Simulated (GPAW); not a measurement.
**TiAg: convergence and level of theory in optics**

How far do the settings move the optical read-outs of TiAg?

Main program and level: GPAW 26.7.0; DFT, PBE, plane-wave PAW (GPAW data sets), scalar-relativistic, RPA, optical limit.

This is a report of a sequence of runs, with most program output left out.

### Step 1. The starting structure

The structure is tetragonal, space group P4/mmm (No. 123). The conventional cell has a = 2.902 Å, b = 2.902 Å, c = 4.077 Å, α = 90.00°, β = 90.00°, γ = 90.00°. Ag has 8 Ti at 2.89 Å and 4 Ag at 2.90 Å nearest. Ti has 8 Ag at 2.89 Å and 4 Ti at 2.90 Å nearest. Farther neighbours are not listed.

Structure file:

```cif
data_structure
_symmetry_space_group_name_H-M 'P 1'
_symmetry_Int_Tables_number 1
_cell_length_a 2.9020
_cell_length_b 2.9020
_cell_length_c 4.0770
_cell_angle_alpha 90.000
_cell_angle_beta 90.000
_cell_angle_gamma 90.000
_cell_volume 34.33
loop_
_atom_site_label
_atom_site_type_symbol
_atom_site_fract_x
_atom_site_fract_y
_atom_site_fract_z
_atom_site_occupancy
Ag1 Ag 0.00000 0.00000 0.00000 1
Ti2 Ti 0.50000 0.50000 0.50000 1
```

### Step 2. Ground state

The self-consistent density comes first; it also tells whether there is a gap, which decides the occupations and the need for a Drude term.

This step: DFT, PBE, plane-wave PAW (GPAW data sets), scalar-relativistic, ground state (GPAW 26.7.0).

gs.py

```python
from ase import Atoms
from ase.dft.bandgap import bandgap
from gpaw import GPAW, PW, FermiDirac

atoms = Atoms(['Ag', 'Ti'],
              cell=[[2.902000000000, 0.000000000000, 0.000000000000],
                    [0.000000000000, 2.902000000000, 0.000000000000],
                    [0.000000000000, 0.000000000000, 4.077000000000]],
              scaled_positions=[[0.000000000000, 0.000000000000, 0.000000000000],
                                [0.500000000000, 0.500000000000, 0.500000000000]],
              pbc=[True, True, True])
atoms.calc = GPAW(mode=PW(500), xc='PBE', kpts={'size': (8, 8, 6), 'gamma': True},
                  occupations=FermiDirac(0.05), maxiter=150, txt='gs.txt')
print('energy (eV)', atoms.get_potential_energy())
print('Fermi level (eV)', atoms.calc.get_fermi_level())
print('valence electrons', atoms.calc.get_number_of_electrons())
print('gap (eV)', bandgap(atoms.calc, output=None)[0])
print('direct gap (eV)', bandgap(atoms.calc, direct=True, output=None)[0])
atoms.calc.write('gs.gpw')
```

Command:

```
> OMP_NUM_THREADS=1 python gs.py
```

It took 14 s on 1 thread of Intel Xeon Platinum 8488C (Sapphire Rapids), shared host; peak memory 0.16 GiB.

Numbers from this step:

* energy: -9.344 eV
* Fermi energy: 8.699 eV
* electrons: 29

There are states at the Fermi level within the smearing, so the occupations stay smeared and the carriers get a Drude term.

### Step 3. Bands for the response

At the fixed density, many empty bands are solved on the mesh of the response, since the spectrum sums over them.

This step: DFT, PBE, plane-wave PAW (GPAW data sets), scalar-relativistic, bands at fixed density (GPAW 26.7.0).

nscf.py

```python
from ase.dft.bandgap import bandgap
from gpaw import GPAW, FermiDirac

calc = GPAW('gs.gpw').fixed_density(kpts={'size': (14, 14, 10), 'gamma': True}, nbands=40, convergence={'bands': 34},
                                    occupations=FermiDirac(0.05), txt='nscf.txt')
print('gap (eV)', bandgap(calc, output=None)[0])
print('direct gap (eV)', bandgap(calc, direct=True, output=None)[0])
print('top band over the Fermi level (eV)', min(calc.get_eigenvalues(kpt=k)[33] for k in range(len(calc.get_ibz_k_points()))) - calc.get_fermi_level())
calc.write('full.gpw', mode='all')
```

Command:

```
> OMP_NUM_THREADS=1 python nscf.py
```

Elapsed: 1.8 min, on 1 thread; peak memory 0.31 GiB.

### Step 4. Dielectric function, RPA

Transitions between filled and empty bands, summed over the zone, give the optical response, so mesh, band count and broadening shape it.

The induced potential is part of this response.

This step: DFT, PBE, plane-wave PAW (GPAW data sets), scalar-relativistic, RPA, optical limit (GPAW 26.7.0).

df.py

```python
from gpaw.response.df import DielectricFunction

df = DielectricFunction('full.gpw', frequencies={'type': 'nonlinear', 'domega0': 0.03, 'omega2': 8},
                        ecut=50,
                        eta=0.2,
                        nbands=34,
                        rate=0.05,
                        txt='df.txt')
for direction in ['x', 'z']:
    df.get_dielectric_function(xc='RPA', direction=direction, filename=f'df_{direction}.csv')
```

Command:

```
> OMP_NUM_THREADS=1 python df.py
```

Elapsed: 18 s, on 1 thread; peak memory 0.28 GiB.

Sum at mesh points, not converged in k. Table of Im ε by photon energy; read off at these points:

```csv
photon energy (eV),E ∥ x,E ∥ z
0.50,65.4,43.9
1.00,26.4,14.5
1.50,16.8,11.1
2.00,14.9,12.9
2.50,10.5,8.46
3.00,8.61,6.96
3.50,7.46,5.31
4.00,7.31,6.76
4.50,8.55,7.78
4.56,8.60,7.91
4.61,8.59,7.95
5.00,7.60,6.63
5.50,6.23,6.06
6.00,6.10,6.93
6.50,4.92,7.38
7.00,4.18,5.99
7.50,3.62,4.55
8.00,2.82,3.23
8.50,1.85,2.10
9.00,1.54,2.02
9.50,1.43,1.95
10.00,1.20,1.69
10.50,1.08,1.32
11.00,0.964,1.13
11.50,1.13,1.11
12.00,1.06,1.17
12.50,0.865,0.916
13.00,0.830,0.810
13.50,0.901,0.905
14.00,0.920,0.938
14.50,0.863,0.980
15.00,0.794,0.945
15.50,0.816,0.949
16.00,0.790,1.09
16.50,0.755,0.920
17.00,0.774,0.889
17.50,0.767,0.779
18.00,0.733,0.706
18.50,0.752,0.715
19.00,0.710,0.722
19.50,0.778,0.643
```

The Im ε (E ∥ x) has a distinct peak at 4.56 eV. 

### Step 5. Carrier damping, 0.4 eV

The Drude term's damping is changed.

df.py, as its differences from that of step 4:

```diff
@@ -6,5 +6,5 @@
                         nbands=34,
-                        rate=0.05,
+                        rate=0.4,
                         txt='df.txt')
-for direction in ['x', 'z']:
+for direction in ['x']:
     df.get_dielectric_function(xc='RPA', direction=direction, filename=f'df_{direction}.csv')
```

Command:

```
> OMP_NUM_THREADS=1 python df.py
```

It took 18 s on 1 thread; peak memory 0.27 GiB.

The runs together. The Im ε by photon energy; read off at these points:

```csv
photon energy (eV),base run,"carrier damping, 0.4 eV"
0.50,65.4,-
1.00,26.4,-
1.50,16.8,23.1
2.00,14.9,17.8
2.50,10.5,12.1
3.00,8.61,9.50
3.50,7.46,8.03
4.00,7.31,7.69
4.50,8.55,8.82
4.56,8.60,8.86
5.00,7.60,7.80
5.50,6.23,6.38
6.00,6.10,6.21
6.50,4.92,5.01
7.00,4.18,4.25
7.50,3.62,3.68
8.00,2.82,2.87
8.50,1.85,1.89
9.00,1.54,1.57
9.50,1.43,1.46
10.00,1.20,1.23
10.50,1.08,1.10
11.00,0.964,0.983
11.50,1.13,1.14
12.00,1.06,1.08
12.50,0.865,0.877
13.00,0.830,0.841
13.50,0.901,0.912
14.00,0.920,0.930
14.50,0.863,0.871
15.00,0.794,0.801
15.50,0.816,0.823
16.00,0.790,0.796
16.50,0.755,0.761
17.00,0.774,0.780
17.50,0.767,0.772
18.00,0.733,0.738
18.50,0.752,0.756
19.00,0.710,0.714
19.50,0.778,0.782
```

The Im ε (base run) has a distinct peak at 4.56 eV. 

### Step 6. One more variant

In this try the input is made faulty on purpose, to show what that does.

df.py

```python
from gpaw.response.df import DielectricFunction

df = DielectricFunction('full.gpw', frequencies={'type': 'nonlinear', 'domega0': 0.03, 'omega2': 8},
                        ecut=1,
                        eta=0.2,
                        nbands=34,
                        rate=0.05,
                        txt='df.txt')
for direction in ['x']:
    df.get_dielectric_function(xc='RPA', direction=direction, filename=f'df_{direction}.csv')
```

Command:

```
> OMP_NUM_THREADS=1 python df.py
```

The job ended after 17 s (1 thread; peak memory 0.26 GiB).

The run finished. A setting was moved off its sound value on purpose, so it serves as a test and not as the result.

The fault put into the input: a local-field cutoff so low that hardly any G vector is left.

The cure is to go back to the base run's input.

The runs together. The Im ε by photon energy; read off at these points:

```csv
photon energy (eV),sound run,this run
1.0,26.4,26.7
2.0,14.9,15.7
3.0,8.61,8.92
4.0,7.31,7.61
4.6,8.59,9.14
5.0,7.60,7.87
6.0,6.10,5.96
7.0,4.18,3.98
8.0,2.82,2.73
9.0,1.54,1.48
10.0,1.20,1.16
11.0,0.964,0.943
12.0,1.06,1.05
13.0,0.830,0.832
14.0,0.920,0.918
15.0,0.794,0.828
16.0,0.790,0.810
17.0,0.774,0.814
18.0,0.733,0.765
19.0,0.710,0.771
```

### Step 7. ALDA kernel

The adiabatic LDA kernel adds short-range exchange and correlation to the response; in crystals it binds no excitons.

This step: DFT, PBE, plane-wave PAW (GPAW data sets), scalar-relativistic, linear-response TDDFT with the ALDA kernel, optical limit (GPAW 26.7.0).

df.py

```python
from gpaw.response.df import DielectricFunction

df = DielectricFunction('full.gpw', frequencies={'type': 'nonlinear', 'domega0': 0.03, 'omega2': 8},
                        ecut=50,
                        eta=0.2,
                        nbands=34,
                        rate=0.05,
                        txt='df.txt')
for direction in ['x']:
    df.get_dielectric_function(xc='ALDA', direction=direction, filename=f'df_{direction}.csv')
```

Command:

```
> OMP_NUM_THREADS=1 python df.py
```

The job ended after 19 s (1 thread; peak memory 0.48 GiB).

The runs together. The Im ε by photon energy; read off at these points:

```csv
photon energy (eV),base run,ALDA kernel
1.0,26.4,26.5
2.0,14.9,15.3
3.0,8.61,8.76
4.0,7.31,7.42
4.6,8.59,8.76
5.0,7.60,7.71
6.0,6.10,6.07
7.0,4.18,4.11
8.0,2.82,2.78
9.0,1.54,1.51
10.0,1.20,1.19
11.0,0.964,0.958
12.0,1.06,1.06
13.0,0.830,0.830
14.0,0.920,0.919
15.0,0.794,0.802
16.0,0.790,0.797
17.0,0.774,0.786
18.0,0.733,0.745
19.0,0.710,0.727
```

The Im ε (base run) has a distinct peak at 4.56 eV. 

### Step 8. Coarser mesh, 9×9×7

The spectrum is a sum over the zone, so the mesh is the first thing to converge.

This step: DFT, PBE, plane-wave PAW (GPAW data sets), scalar-relativistic, bands at fixed density (GPAW 26.7.0).

nscf.py, as its differences from that of step 3:

```diff
@@ -3,3 +3,3 @@
 
-calc = GPAW('gs.gpw').fixed_density(kpts={'size': (14, 14, 10), 'gamma': True}, nbands=40, convergence={'bands': 34},
+calc = GPAW('gs.gpw').fixed_density(kpts={'size': (9, 9, 7), 'gamma': True}, nbands=40, convergence={'bands': 34},
                                     occupations=FermiDirac(0.05), txt='nscf.txt')
```

Command:

```
> OMP_NUM_THREADS=1 python nscf.py
```

Elapsed: 27 s, on 1 thread; peak memory 0.19 GiB.

### Step 9. Dielectric function on the coarser mesh, 9×9×7

A change of the response mesh tests the sum over the zone.

This step: DFT, PBE, plane-wave PAW (GPAW data sets), scalar-relativistic, RPA, optical limit (GPAW 26.7.0).

df.py, as its differences from that of step 7:

```diff
@@ -9,2 +9,2 @@
 for direction in ['x']:
-    df.get_dielectric_function(xc='ALDA', direction=direction, filename=f'df_{direction}.csv')
+    df.get_dielectric_function(xc='RPA', direction=direction, filename=f'df_{direction}.csv')
```

Command:

```
> OMP_NUM_THREADS=1 python df.py
```

Wall time 6.5 s (1 thread); peak memory 0.26 GiB.

The sum runs over mesh points 0.24 Å⁻¹ apart with no interpolation, so peaks are partly noise of the mesh, and the Drude plasma energy, a sum over the Fermi surface, isn't converged.

The runs together. Im ε against photon energy; read off at these points:

```csv
photon energy (eV),base run,"dielectric function on the coarser mesh, 9×9×7"
0.50,65.4,53.9
1.00,26.4,23.7
1.50,16.8,17.3
2.00,14.9,14.7
2.50,10.5,11.8
3.00,8.61,8.29
3.50,7.46,6.96
4.00,7.31,7.54
4.50,8.55,9.34
4.56,8.60,9.50
5.00,7.60,6.92
5.50,6.23,6.60
6.00,6.10,6.32
6.50,4.92,5.42
7.00,4.18,3.64
7.50,3.62,3.69
8.00,2.82,2.83
8.50,1.85,1.90
9.00,1.54,1.34
9.50,1.43,1.20
10.00,1.20,1.52
10.50,1.08,1.08
11.00,0.964,1.01
11.50,1.13,1.03
12.00,1.06,1.04
12.50,0.865,0.938
13.00,0.830,0.873
13.50,0.901,0.894
14.00,0.920,0.858
14.50,0.863,0.838
15.00,0.794,0.878
15.50,0.816,0.824
16.00,0.790,0.737
16.50,0.755,0.732
17.00,0.774,0.877
17.50,0.767,0.716
18.00,0.733,0.697
18.50,0.752,0.778
19.00,0.710,0.769
19.50,0.778,0.737
```

### Step 10. Outcome

In words: The carriers' damping of 0.05 eV is typed, not computed; it shapes the response at the lowest energies. In this version of GPAW the matrix elements of the optical limit are incomplete, which can lower ε − 1 by up to a tenth where first-row anions or d states rule, and shift it by more in d metals. GPAW's carrier term has the form −ωp²/(ω + i·rate)², which damps like twice the rate and fails at low energy, so the curves leave the lowest energies out. In the base run the sum runs over mesh points 0.15 Å⁻¹ apart with no interpolation, so peaks are partly noise of the mesh, and the Drude plasma energy, a sum over the Fermi surface, isn't converged.

[Machine, clock and banner lines and Python warnings are left out of the logs.]

[Logs are printed without paths, hosts, clocks, repeated set-up lines and the standing remarks that a program may print on its own settings, such as how far it seeks lower states.]

[Hosts, paths, dates, database ids (printed as entryN), source tags and the programs' standing remarks are cut or masked in the printed files.]
